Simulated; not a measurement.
# Carriers in Ta2O5

Aim: where do the bands of Ta2O5 have their extrema, how heavy are electrons and holes, and what Seebeck coefficient follows?

Main program and level: unnamed code; DFT PBEsol, scalar-relativistic, plane waves, PAW; PAW set soft_1.

## 1. The starting structure

It takes space group P1 (No. 1, triclinic). Conventional cell: a = 3.401 Å, b = 3.860 Å, c = 8.212 Å, α = 90.75°, β = 94.89°, γ = 90.12°. Nearest to Ta lie 5 O at 1.85 to 2.09 Å. Ta has 5 O at 1.90 to 1.94 Å nearest. Nearest to O lie 2 Ta at 1.96 to 1.97 Å. Nearest to O lie 2 Ta at 1.92 to 1.94 Å. Nearest to O lie 2 Ta at 1.85 to 2.09 Å. O has 2 Ta at 1.90 to 1.94 Å nearest. Farther neighbours and most contacts between anions are not listed.

## 2. A first look on a coarse mesh

A cheap first run: it tells metal from semiconductor and sets the mesh and the occupations of what follows.

Contents of input.yaml:

```yaml
crystal:
  lattice:
    - [3.4007806779, 0.0, 0.0]
    - [-0.0080609508, 3.8602487442, 0.0]
    - [-0.6998625593, -0.108290223, 8.1817118196]
  atoms:
    - { symbol: Ta, position: [0.907262, 0.008562, 0.980151] }
    - { symbol: Ta, position: [0.511287, 0.996231, 0.538261] }
    - { symbol: O, position: [0.992122, 0.506614, 0.958132] }
    - { symbol: O, position: [0.493677, 0.493482, 0.54791] }
    - { symbol: O, position: [0.472474, 0.00858, 0.101431] }
    - { symbol: O, position: [0.982889, 0.986187, 0.430121] }
    - { symbol: O, position: [0.580289, 0.000344, 0.773994] }
kpoints:
  mp_grid: { grid: [6, 6, 2] }
hamiltonian:
  xc: pbesol
  pseudopotentials: { kind: paw, paw: { folder: soft_1 }, xc_functional: pbe }
scf:
  occupations: { method: gaussian, width: 0.1 }
output:
  forces: true
  stress: true
  eigenvalues: true
basis:
  ecutwfc: 600.0
```

Run with:

```console
> dft run input.yaml --threads 4 --pin off --max-ram 16384MiB --backend cpu --events-out ev --progress --plain --runs-dir out
```

Numbers of over 12 decimals in the logs are rounded to 6 here.

What it wrote:

```text
Engine: dft, aarch64-unknown-linux-gnu
Pseudopotentials: kind: paw
Pseudopotential: Ta, paw, valence charge 13, recommended cutoff 420 eV (normal), soft_1/Ta.paw
Pseudopotential: O, paw, valence charge 6, recommended cutoff 420 eV (normal), soft_1/O.paw
Functional definition: PBEsol
  exchange = pbesol_x
  correlation = pbesol_c
Crystal: 7 atoms, lattice volume = 107.408 Å³
Basis set: ecut = 600 eV, 3593 PW (Γ), exchange–correlation on 60×64×144 points (8 copies of the dense FFT grid, shifted against one another)
Bands: 35, of which v1, the nominal top of the filled ones, is band 28 counted from 1 (27 counted from 0)
Symmetry: 1 space group operations
Space group: P1 (ITA 1), of the structure as read, at distance tolerance 4.8e-5 Å
k-points: 40 of 72 (time reversal used)
Non-local potential: Ta, projectors of the file, l = 0: 3, l = 1: 2, l = 2: 2, l = 3: 1
Non-local potential: O, projectors of the file, l = 0: 2, l = 1: 2, l = 2: 1
PAW form: soft (Blöchl's): semilocal exchange-correlation on the pseudo side does not see the compensation charge
PAW frozen core: Ta, regenerated for the run's functional, and the local potential with it (the file was generated under x = pbe(κ = 0.804, μ = 0.219515), c = pbe(β = 0.066725))
PAW frozen core: O, regenerated for the run's functional, and the local potential with it (the file was generated under x = pbe(κ = 0.804, μ = 0.219515), c = pbe(β = 0.066725))
PAW one-centre angular grid: Ta, 590 points (default); XC on 64 Gauss nodes
PAW one-centre angular grid: O, 110 points (default); XC on 64 Gauss nodes
Initial density: superposition of atomic densities (chi_scale 0.1, normalization cell, long waves kept (reshape's long-wave potential 0.15 eV rms))
Initial wavefunctions: pseudopotential atomic-orbital guess
Functional: x = pbesol(κ = 0.804, μ = 0.123457), c = pbesol(β = 0.046)
SCF iter   1: F=—  HF=-22426.171349 eV  |F-HF|=—  |Δ(HF+E_count)|=         —  Δρ=5.90e-2  dr2=3.80e0  ethr=3.10e-3  ⟨swp⟩=5.7  Hψ=5376  notcnv=0
preconditioner: auto → Resta (q_TF=auto, 2.448 Å⁻¹)  ε∞=5.0  [insulator: Δε(μ)=2.804 eV  Ē_g=11.323 eV  σ=0.100 eV  W_gap=1.00  n_scr=24 (ndim 8)  ℏωp=22.7 eV  f_vac=0.091  D(μ)=0.00/eV (n_scr^D=0)  ε∞_Penn≈5.0]
SCF iter   2: F=—  HF=-22425.510380 eV  |F-HF|=—  |Δ(HF+E_count)|=   6.61e-1  Δρ=3.32e-2  dr2=9.74e-1  ethr=3.10e-3  ⟨swp⟩=2.1  Hψ=2543  notcnv=0  defer=76
SCF iter   3: F=—  HF=-22425.354987 eV  |F-HF|=—  |Δ(HF+E_count)|=   1.55e-1  Δρ=1.59e-2  dr2=3.63e-1  ethr=1.74e-3  ⟨swp⟩=2.0  Hψ=2128  notcnv=0  defer=36
automatic band count: iteration 3 solves 34 bands in place of 35: the levels show a gap, and the empty bands left out lie too high to hold charge; the band table lists the bands solved (type scf.n_extra_bands for more)
SCF iter   4: F=—  HF=-22425.296461 eV  |F-HF|=—  |Δ(HF+E_count)|=   5.85e-2  Δρ=3.86e-3  dr2=1.68e-2  ethr=6.48e-4  ⟨swp⟩=2.4  Hψ=2464  notcnv=0  defer=58
SCF iter   5: F=—  HF=-22425.309855 eV  |F-HF|=—  |Δ(HF+E_count)|=   1.34e-2  Δρ=2.47e-3  dr2=6.53e-3  ethr=3.01e-5  ⟨swp⟩=2.0  Hψ=1996  notcnv=0  defer=18
automatic band count: iteration 5 solves 33 bands in place of 34: the levels show a gap, and the empty bands left out lie too high to hold charge; the band table lists the bands solved (type scf.n_extra_bands for more)
SCF iter   6: F=—  HF=-22425.310110 eV  |F-HF|=—  |Δ(HF+E_count)|=   2.55e-4  Δρ=7.64e-4  dr2=8.34e-4  ethr=1.17e-5  ⟨swp⟩=2.0  Hψ=2007  notcnv=0  defer=18
SCF iter   7: F=—  HF=-22425.311540 eV  |F-HF|=—  |Δ(HF+E_count)|=   1.43e-3  Δρ=2.18e-4  dr2=5.97e-5  ethr=1.49e-6  ⟨swp⟩=2.0  Hψ=1957  notcnv=0  defer=18
SCF iter   8: F=—  HF=-22425.311722 eV  |F-HF|=—  |Δ(HF+E_count)|=   1.82e-4  Δρ=1.92e-4  dr2=3.53e-5  ethr=1.07e-7  ⟨swp⟩=2.0  Hψ=2084  notcnv=0  defer=18
SCF iter   9: F=—  HF=-22425.311729 eV  |F-HF|=—  |Δ(HF+E_count)|=   6.79e-6  Δρ=5.92e-5  dr2=3.98e-6  ethr=6.30e-8  ⟨swp⟩=2.0  Hψ=2062  notcnv=0  defer=18
SCF iter  10: F=—  HF=-22425.311737 eV  |F-HF|=—  |Δ(HF+E_count)|=   8.28e-6  Δρ=1.67e-5  dr2=3.53e-7  ethr=7.11e-9  ⟨swp⟩=2.0  Hψ=1932  notcnv=0  defer=18
SCF iter  11: F=—  HF=-22425.311738 eV  |F-HF|=—  |Δ(HF+E_count)|=   6.46e-7  Δρ=2.19e-5  dr2=5.05e-7  ethr=1.79e-10  ⟨swp⟩=8.4  Hψ=6014  notcnv=0
SCF iter  12: F=-22425.311738 eV  HF=-22425.311738 eV  |F-HF|=6.99e-9  |Δ(HF+E_count)|=   4.78e-8  Δρ=1.78e-6  dr2=6.35e-9  ethr=1.79e-10  ⟨swp⟩=3.0  Hψ=5304  notcnv=0
SCF 1 converged in 12 iterations: F = -22425.311738 eV  dr2 = 6.35e-9
  greatest PAW one-centre occupation: 0.999 electrons in one spin orbital (limit 2), on the Ta atom at site 1 (counted from 0), in its partial waves of l = 0
SCF converged after 12 iterations
Free energy (F): -22425.311738 eV
Harris-Foulkes:  -22425.311738 eV  (|F-HF|=6.99e-9)
Internal energy: -22425.311738 eV  (E = F + TS)
E sigma→0 (E₀):  -22425.311738 eV
Fermi energy:    6.772813 eV
--- Per-component energies (eV) ---
  E_band       = -622.816132
  E_kinetic    = 1607.344264
  E_local      = -4637.007497  (includes V_loc(G=0)·N_el)
  E_nonlocal   = 250.029627
  E_hartree    = 1746.626575
  E_xc         = -983.376064
  E_vxc        = -910.084588  (∫ρ·V_xc dr)
  E_paw        = -17147.710485  (= ΣΔE_a)
  E_vpaw       = -426.351384  (= ΣTr[D̂ρ^β])
  E_aug_tail   = 0.001031  (compensation charges beyond the density's cutoff)
  E_ewald      = -3261.823055
  E_core_change = 0.603865  (= ΣΔE_core)
  E_smearing   = -0.000000  (= −TS)
  E_closure    = -0.000000  (closes the sum)
  Σ components = -22425.311738   (vs F -22425.311738, Δ=0.00e0)
--- Forces (eV/Å), atoms counted from 1 ---
  atom   1  Ta    -0.25770736    -0.03585105    -0.08534516
  atom   2  Ta     0.04210270    -0.03578275     0.38733715
  atom   3  O     -0.15782359    -0.02570918     0.16172407
  atom   4  O      0.01349812    -0.01676408    -0.15885341
  atom   5  O      0.08256535     0.05292759    -0.42863730
  atom   6  O      0.01350391     0.06409112     0.33515397
  atom   7  O      0.26385109    -0.00291286    -0.21136250
  max |Σ_I F_I| component: 1.68e-5 eV/Å
--- Stress (GPa, compression-positive) ---
       -5.600177       0.062655      -0.178896
        0.062655      -6.238988      -0.052931
       -0.178895      -0.052931      -4.467760
  P = ⅓ Tr σ = -5.4356 GPa (-54.356 kbar)
--- Band table (eV; the first three rows and the last of 40) ---
  k-point 0: bands = [... 24 lower, 4.4099, 4.6942, 4.7839, 4.8223, 8.4543, 8.7014, 9.6140, 10.0313, ... 1 higher]
  k-point 1: bands = [... 24 lower, 4.4068, 4.7013, 4.7743, 4.8125, 8.4519, 8.7133, 9.9034, 10.0471, ... 1 higher]
  k-point 2: bands = [... 24 lower, 4.3648, 4.5718, 4.7304, 4.9463, 9.1796, 9.2474, 9.6046, 9.9929, ... 1 higher]
  k-point 39: bands = [... 24 lower, 3.8921, 4.6211, 5.1882, 5.5064, 8.3750, 9.6391, 9.9681, 10.7743, ... 1 higher]
```

Elapsed: 8.7 s, on 4 threads of Arm Neoverse V1, shared host; peak memory 0.52 GiB; 34 s of CPU time.

In the SCF lines HF is the Harris–Foulkes energy and dr2 the Hartree energy of the density residual, in eV; the loop may stop once dr2 is under the threshold and the program's other checks hold. Hψ counts applications of the Hamiltonian.

A gap read on the k-mesh alone can miss the band edges.

Numbers from this step:

```
free energy                         : -22425.3117 eV
pressure                            : -5.436 GPa
energy per atom                     : -3203.6160 eV
volume per atom                     : 15.34 Å³/atom
VBM k                               : -0.5, -0.5, -0.5
CBM k                               : 0.3333, 0, -0.5
gap on the ground-state mesh        : 2.533 eV
direct gap on the ground-state mesh : 2.869 eV
```

Force by atom:

| atom | x (eV/Å) | y (eV/Å) | z (eV/Å) | size |
| --- | --- | --- | --- | --- |
| Ta1 | -0.258 | -0.036 | -0.085 | 0.274 |
| Ta2 | 0.042 | -0.036 | 0.387 | 0.391 |
| O3 | -0.158 | -0.026 | 0.162 | 0.227 |
| O4 | 0.013 | -0.017 | -0.159 | 0.160 |
| O5 | 0.083 | 0.053 | -0.429 | 0.440 |
| O6 | 0.014 | 0.064 | 0.335 | 0.341 |
| O7 | 0.264 | -0.003 | -0.211 | 0.338 |

The cell starts stretched (-5.4 GPa), and the mesh shows a gap of 2.53 eV.

[end of part 1 of 4]

[Launcher and loader lines and one remark on files are left out of these logs.]

[Logs are printed without paths, hosts, clocks, repeated set-up lines and the standing remarks that a program may print on its own settings, such as how far it seeks lower states.]

[Hosts, paths, dates, database ids (printed as entryN), source tags and the programs' standing remarks are cut or masked in the printed files.]
